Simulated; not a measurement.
# Lattice dynamics of CeAl (Pm-3m), part 2 of 3

Wanted: phonon frequencies of CeAl (Pm-3m) and what follows from them.

DFT PBEsol, scalar-relativistic, plane waves, PAW.

So far. Step 5 (The orders compared): The start carried on is the ferromagnetic one. Step 7 (Tight relaxation): The forces vanish by symmetry and the pressure is 0.000 GPa, within the tolerances set. The cell now holds 23.80 Å³/atom. The relaxed cell has a = 3.624 Å (conventional setting).

In doubt: a part-filled 4f shell, where there is one, can sit in one of many states, so energies may not be the lowest and differences between runs may mislead; derivatives with an open 4f shell can jump between states, which bears on forces and vibrations.

## Step 8: Zone-centre response

The zone centre comes first: it holds the modes that light can see, as far as symmetry allows. No field response is asked, since the mesh shows no gap.

Contents of input.yaml:

```yaml
crystal:
  lattice:
    - [3.6242680739, 0.0, 0.0]
    - [0.0, 3.6242680739, 0.0]
    - [0.0, 0.0, 3.6242680739]
  atoms:
    - { symbol: Ce, position: [0.5, 0.5, 0.5], spin: 0.69 }
    - { symbol: Al, position: [0.0, 0.0, 0.0] }
kpoints:
  mp_grid: { grid: [12, 12, 12] }
hamiltonian:
  xc: pbesol
scf:
  occupations: { method: gaussian, width: 0.15 }
output:
  eigenvalues: true
  populations: true
magnetization:
  spin_polarized: true
phonons:
  method: dfpt
```

Started as:

```sh
dft run input.yaml --threads 8 --pin off --max-ram 14336MiB --backend cpu --events-out ev --progress --plain --runs-dir out
```

Numbers of over 12 decimals in the logs are rounded to 6 here.

The program printed:

```text
[...]
Crystal: 2 atoms, lattice volume = 47.606 Å³
Basis set: ecut = 420 eV, 925 PW (Γ), exchange–correlation on 50×50×50 points (8 copies of the dense FFT grid, shifted against one another)
Bands: 18, of which v1, the nominal top of the filled ones, is band 8 counted from 1 (7 counted from 0)
Symmetry: 48 space group operations
[...]
k-points: 84 of 1728
[...]
Starting moments: Σ|m| = 0.69 μB on 1 of 2 sites
[...]
SCF 1 converged in 14 iterations: F = -7009.761574 eV  dr2 = 2.40e-9
[...]
a single point of the input's cell can leave the moments in the input for a lower state (scf.lower_state_search): this run first made a single point of its cell. This run's own SCFs start from the density of the state that the single point found, with the moments in the input. The single point stayed on the moments in the input.
k-points: 196 of 1728 (irreducible under 8 space group operations, time reversal used)
[...]
Stability of the state it starts from, as read at its close in the collinear treatment: not read negative (Ritz values of 1 − χ₀K, real part plus size of imaginary part, from 0.43 to 0.48, by its mixing steps under the symmetry group of the SCF that read it); its run was given moments
[...]
SCF iter   7: F=-7009.761574 eV  HF=-7009.761574 eV  |F-HF|=0.00e0  |Δ(HF+E_count)|=  2.73e-12  Δρ=1.43e-8 (↑1.43e-8 ↓2.05e-9)  dr2=1.42e-13  dr2_m=1.80e-14  M=0.751 μB ∫|m|=0.753 μB  ethr=1.00e-12  ⟨swp⟩=3.1  Hψ=22120  notcnv=0
SCF 2 converged in 7 iterations: F = -7009.761574 eV  dr2 = 1.42e-13
DFPT response loops at Γ: preconditioner auto → Kerker (q_TF=auto, 2.251 Å⁻¹) (partly filled bands, converged f_vac=0.004); β = 1.00, the filter's whole step (`scf.mixing.beta` (0.30) is not read by the response loops under this deck's `scf.mixing.preconditioner`; to damp them name `kerker` or `kerker_dos`, under which they read `scf.mixing.beta`, and type it under 1.00, their step now; both keys bind the ground state too); Broyden in place of MSR1
SCF converged after 7 iterations
Magnetization: 0.7514 μB (7.8757 up, 7.1243 down)
Absolute magnetization: 0.7533 μB (∫|ρ↑−ρ↓|, with the PAW one-centre terms)
[...]
Per-site moments (μB) at R_I (Å): [(0.630728, 1.294717), (0.022346, 1.294717)]
Free energy (F): -7009.761574 eV
[...]
Internal energy: -7009.690043 eV  (E = F + TS)
E sigma→0 (E₀):  -7009.725809 eV
Entropy (-TS):   -0.071530 eV (-35.765 meV/atom)
Fermi energy:    11.536701 eV
[...]
--- Band table (eV; the first three rows and the last of 392) ---
  k-point 0 ↑: bands = [... 4 lower, 4.4706, 10.2085, 10.2085, 11.6731, 11.6731, 11.6731, 11.8539, 11.8539, ... 6 higher]
  k-point 1 ↑: bands = [... 4 lower, 4.5938, 10.2557, 10.2729, 11.6302, 11.6766, 11.6766, 11.8472, 11.8576, ... 6 higher]
  k-point 2 ↑: bands = [... 4 lower, 4.9413, 10.3434, 10.3926, 11.5347, 11.6881, 11.6881, 11.8257, 11.8680, ... 6 higher]
  k-point 195 ↓: bands = [... 4 lower, 8.5203, 8.5203, 8.5203, 9.2818, 12.2307, 12.2307, 12.2307, 12.3838, ... 6 higher]
--- Phonons (Γ-DFPT): 2 representative perturbations + reference, on 196 of 1728 k-points (Σ response iterations 6) ---
  k mesh reduced under 8 symmetry operations, with k and −k counted as one. Each operation leaves every solved perturbation unchanged. A smaller set is not used because it would not reduce the number of displacements times k-points to solve
  ASR residual: 1.543e-5 → 0.000e0 eV/Å²; symmetrization residual: 4.153e-7 eV/Å²
  ASR residual per site (eV/Å²): 1.34e-5 1.54e-5
  Γ frequencies (cm⁻¹): 0.00 0.00 0.00 222.85 222.85 222.85
  non-analytic LO–TO correction: not included (Born effective charges unavailable; polar crystals: no LO–TO splitting at Γ)
--- Löwdin populations: 2 sites ---
  site symbol       q [e]    m [muB]
     0     Ce     12.0488     0.7356
     1     Al      2.8998     0.0152
  spilling = 0.003429 (of n_electrons = 15.000000)
```

Wall time 12 s (8 threads of Intel Xeon Platinum 8488C (Sapphire Rapids), shared host); peak memory 1.2 GiB; 73 s of CPU time.

In the SCF lines HF is the Harris–Foulkes energy and dr2 the Hartree energy of the density residual, in eV; the loop may stop once dr2 is under the threshold and the program's other checks hold. Hψ counts applications of the Hamiltonian.

This step gave:

```
sum-rule residual before enforcement                    : 1.54e-5 eV/Å²
point group                                             : m-3m
highest optical mode at the zone centre (no LO-TO term) : 222.8 cm⁻¹
lowest optical zone-centre mode                         : 222.8 cm⁻¹
```

Patterns of degenerate modes are one choice out of their space. The modes at Γ (shares of kinetic energy by element, %):

```
mode  frequency (cm⁻¹)  symmetry  Ce %  Al %
   1               0.0  acoustic    84    16
   2               0.0  acoustic    84    16
   3               0.0  acoustic    84    16
   4             222.8       T1u    16    84
   5             222.8       T1u    16    84
   6             222.8       T1u    16    84
```

Displacements in mode 4 (222.8 cm⁻¹), the largest set to 1:
```
Ce1  0.00  0.00 -0.19
Al2  0.00  0.00  1.00
```

Before it was imposed, the acoustic sum rule was missed by 1.5e-5 eV/Å². Small misses are needed for a sound result but don't prove that mesh and cutoff are converged. The lowest optical mode is real, 223 cm⁻¹.

## Step 9: Response at finite wavevector

Stability and thermal properties need the whole zone. Linear response on a 4×4×4 q mesh gives force constants as far as a supercell of that size would.

Edit input.yaml of step 8 so:

```diff
@@ -21 +21,8 @@
   method: dfpt
+  qmesh: [4, 4, 4]
+  temperatures: { t_max: 1000, t_step: 50 }
+  qpath:
+    path:
+      - [[0.0, 0.0, 0.0], [0.0, 0.5, 0.0], [0.5, 0.5, 0.0], [0.0, 0.0, 0.0], [0.5, 0.5, 0.5], [0.0, 0.5, 0.0]]
+      - [[0.5, 0.5, 0.5], [0.5, 0.5, 0.0]]
+    npoints: 10
```

The program printed:

```text
[...]
Crystal: 2 atoms, lattice volume = 47.606 Å³
Basis set: ecut = 420 eV, 925 PW (Γ), exchange–correlation on 50×50×50 points (8 copies of the dense FFT grid, shifted against one another)
Bands: 18, of which v1, the nominal top of the filled ones, is band 8 counted from 1 (7 counted from 0)
Symmetry: 48 space group operations
[...]
k-points: 84 of 1728
[...]
Starting moments: Σ|m| = 0.69 μB on 1 of 2 sites
[...]
SCF 1 converged in 14 iterations: F = -7009.761574 eV  dr2 = 2.40e-9
[...]
SCF iter   6: F=-7009.761574 eV  HF=-7009.761574 eV  |F-HF|=1.82e-12  |Δ(HF+E_count)|=  2.73e-12  Δρ=9.48e-8 (↑9.48e-8 ↓1.57e-8)  dr2=5.90e-12  dr2_m=8.03e-13  M=0.751 μB ∫|m|=0.753 μB  ethr=1.00e-12  ⟨swp⟩=3.9  Hψ=10372  notcnv=0
SCF 2 converged in 6 iterations: F = -7009.761574 eV  dr2 = 5.90e-12
[...]
SCF iter   1: F=—  HF=-7009.761574 eV  |F-HF|=—  |Δ(HF+E_count)|=         —  Δρ=2.00e-7 (↑2.00e-7 ↓1.20e-7)  dr2=2.96e-11  dr2_m=2.36e-12  M=0.751 μB ∫|m|=0.753 μB  β_m=0.30  ethr=1.02e-8  ⟨swp⟩=3.5  Hψ=24957  notcnv=0
eigensolver tolerance schedule: the retry pair's looser diagonalisation over-reported the residual by 51521.40 of it (diagonalisation noise at 0.20 of the residual, at the tolerance the schedule requests for it); recorded, not acted on — ethr = c·dr2/N_el stays at c = 1.0e-1
SCF iter   2: F=—  HF=-7009.761574 eV  |F-HF|=—  |Δ(HF+E_count)|=   1.19e-9  Δρ=5.08e-7 (↑5.08e-7 ↓1.11e-7)  dr2=1.92e-10  dr2_m=1.79e-11  M=0.751 μB ∫|m|=0.753 μB  β_m=0.30  ethr=1.00e-12  ⟨swp⟩=3.3  Hψ=5344  notcnv=0
SCF iter   3: F=-7009.761574 eV  HF=-7009.761574 eV  |F-HF|=5.46e-12  |Δ(HF+E_count)|=  1.82e-11  Δρ=4.41e-8 (↑4.41e-8 ↓3.17e-8)  dr2=1.62e-12  dr2_m=1.01e-13  M=0.751 μB ∫|m|=0.753 μB  ethr=1.00e-12  ⟨swp⟩=2.4  Hψ=8409  notcnv=0
SCF 3 converged in 3 iterations: F = -7009.761574 eV  dr2 = 1.62e-12
phonons: the bands overlap, so this run is a metal and interpolates without the dipole-dipole term. If the crystal is really an insulator or semiconductor, its LO-TO splitting is missing
NSCF: frozen V_eff on 84 k-points
[...]
DFPT response loops at q = (0, 0, 0) (fractional): preconditioner auto → Kerker (q_TF=auto, 2.251 Å⁻¹) (partly filled bands, converged f_vac=0.004); β = 1.00, the filter's whole step (`scf.mixing.beta` (0.30) is not read by the response loops under this deck's `scf.mixing.preconditioner`; to damp them name `kerker` or `kerker_dos`, under which they read `scf.mixing.beta`, and type it under 1.00, their step now; both keys bind the ground state too); Broyden in place of MSR1
[...]
SCF converged after 6 iterations
Magnetization: 0.7514 μB (7.8757 up, 7.1243 down)
Absolute magnetization: 0.7533 μB (∫|ρ↑−ρ↓|, with the PAW one-centre terms)
[...]
Per-site moments (μB) at R_I (Å): [(0.630729, 1.294717), (0.022346, 1.294717)]
Free energy (F): -7009.761574 eV
[...]
Internal energy: -7009.690043 eV  (E = F + TS)
E sigma→0 (E₀):  -7009.725809 eV
Entropy (-TS):   -0.071531 eV (-35.765 meV/atom)
Fermi energy:    11.536700 eV
[...]
--- Band table (eV; the first three rows and the last of 168) ---
  k-point 0 ↑: bands = [... 4 lower, 4.4706, 10.2085, 10.2085, 11.6731, 11.6731, 11.6731, 11.8539, 11.8539, ... 6 higher]
  k-point 1 ↑: bands = [... 4 lower, 4.5938, 10.2557, 10.2729, 11.6302, 11.6766, 11.6766, 11.8472, 11.8576, ... 6 higher]
  k-point 2 ↑: bands = [... 4 lower, 4.9413, 10.3434, 10.3926, 11.5347, 11.6881, 11.6881, 11.8257, 11.8680, ... 6 higher]
  k-point 83 ↓: bands = [... 4 lower, 8.5203, 8.5203, 8.5203, 9.2818, 12.2307, 12.2307, 12.2307, 12.3838, ... 6 higher]
--- Phonons (Γ-DFPT): 2 representative perturbations + reference (Σ response iterations 6) ---
  ASR residual: 9.292e-5 → 0.000e0 eV/Å²; symmetrization residual: 1.309e-7 eV/Å²
  ASR residual per site (eV/Å²): 9.29e-5 1.52e-5
  Γ frequencies (cm⁻¹): 0.00 0.00 0.00 222.85 222.85 222.85
--- Phonons (arbitrary-q DFPT): 10 irreducible q on the 4×4×4 mesh ---
  q = [0.0000, 0.0000, 0.0000] (star 1, of the zone-centre solve; hermiticity 6.34e-8, symmetrization 6.25e-13): -0.00 -0.00 0.00 222.85 222.85 222.85
  q = [0.0000, 0.0000, 0.2500] (star 6, 4 solved perturbations in 1848 linear systems a pass and spin channel, the states on 588 of 1728 k-point pairs; hermiticity 1.97e-7, symmetrization 1.82e-13): 62.01 62.01 66.57 219.54 219.54 224.68
[...]
q = [0.0000, 0.2500, -0.5000] (star 12, 6 solved perturbations on 588 of 1728 k-point pairs; hermiticity 2.82e-7, symmetrization 2.96e-14): 48.11 68.23 70.97 221.53 235.33 237.40
[...]
sum rule: each row above includes the acoustic sum rule's correction from the zone centre's row sums; it moved no ω² by more than (0.42 cm⁻¹)²
  mesh force constants: q→R imaginary residual 4.83e-18; ASR residual 9.292e-5 → 0.000e0 eV/Å²; symmetrization residual 4.441e-15 eV/Å²
  interpolated dispersion: 62 rows × 6 modes
  density of states and harmonic sums: on the 20×20×20 q-mesh, interpolated from the force constants of a 4×4×4 supercell (no non-analytic term)
  largest difference from the sums on the solved wave vectors: F 1.61e-2 eV, S 2.29e-5 and C_V 8.18e-6 eV/K
  zero-point energy: 0.054403 eV/cell   skipped modes (ω ≤ 0): 79, of them read as no rigid motion or as one in doubt: 76 (2.483e-1 modes/cell left out, lowest -44.38 cm⁻¹)   left out of the sums: 4.14e-2 of the cell's modes: C_V's classical limit lies that fraction below 3 k_B per atom; for a crystal, a wire or a layer, F and S can be off by more, and a phonons.interpolated_qmesh denser along its periods is the remedy for the sampling
--- Löwdin populations: 2 sites ---
  site symbol       q [e]    m [muB]
     0     Ce     12.0488     0.7356
     1     Al      2.8998     0.0152
  spilling = 0.003429 (of n_electrons = 15.000000)
```

The job ended after 4 min (8 threads; peak memory 4 GiB; 29 min of CPU time).

Numbers from this step:

- sum-rule residual before enforcement: 9.29e-5 eV/Å²
- lowest frequency on the path: -44.38 cm⁻¹
- highest frequency on the path or at a solved wavevector: 250.1 cm⁻¹
- lowest mode on the q mesh (acoustic modes at Γ apart): -44.38 cm⁻¹

Frequencies (cm⁻¹) solved at each irreducible wavevector; negative means imaginary. Frequencies by wavevector, by row:

```
q in reciprocal lattice units  star  mode 1  mode 2  mode 3  mode 4  mode 5  mode 6
                        0 0 0     1       0       0       0   222.8   222.8   222.8
                     0 0 0.25     6      62      62    66.6   219.5   219.5   224.7
                     0 0 -0.5     3    85.1    85.1     111   216.2   216.2   223.4
                  0 0.25 0.25    12   -32.1    65.5    93.9   220.3   222.4   236.1
                  0 0.25 -0.5    12    48.1    68.2      71   221.5   235.3   237.4
                  0 -0.5 -0.5     3   -44.4   -44.4    59.8   227.6   250.1   250.1
               0.25 0.25 0.25     8    65.1    65.1    66.6   229.1   229.1   232.7
               0.25 0.25 -0.5    12     4.9    76.6   102.9   220.3   237.8   243.9
               0.25 -0.5 -0.5     6      77      77    96.5     230   243.4   243.4
               -0.5 -0.5 -0.5     1     122     122     122   232.5   232.5   232.5
```

(Continued in part 3 of 3.)

[Logs are printed without paths, hosts, clocks, repeated set-up lines and the standing remarks that a program may print on its own settings, such as how far it seeks lower states.]

[Hosts, paths, dates, database ids (printed as entryN), source tags and the programs' standing remarks are cut or masked in the printed files.]
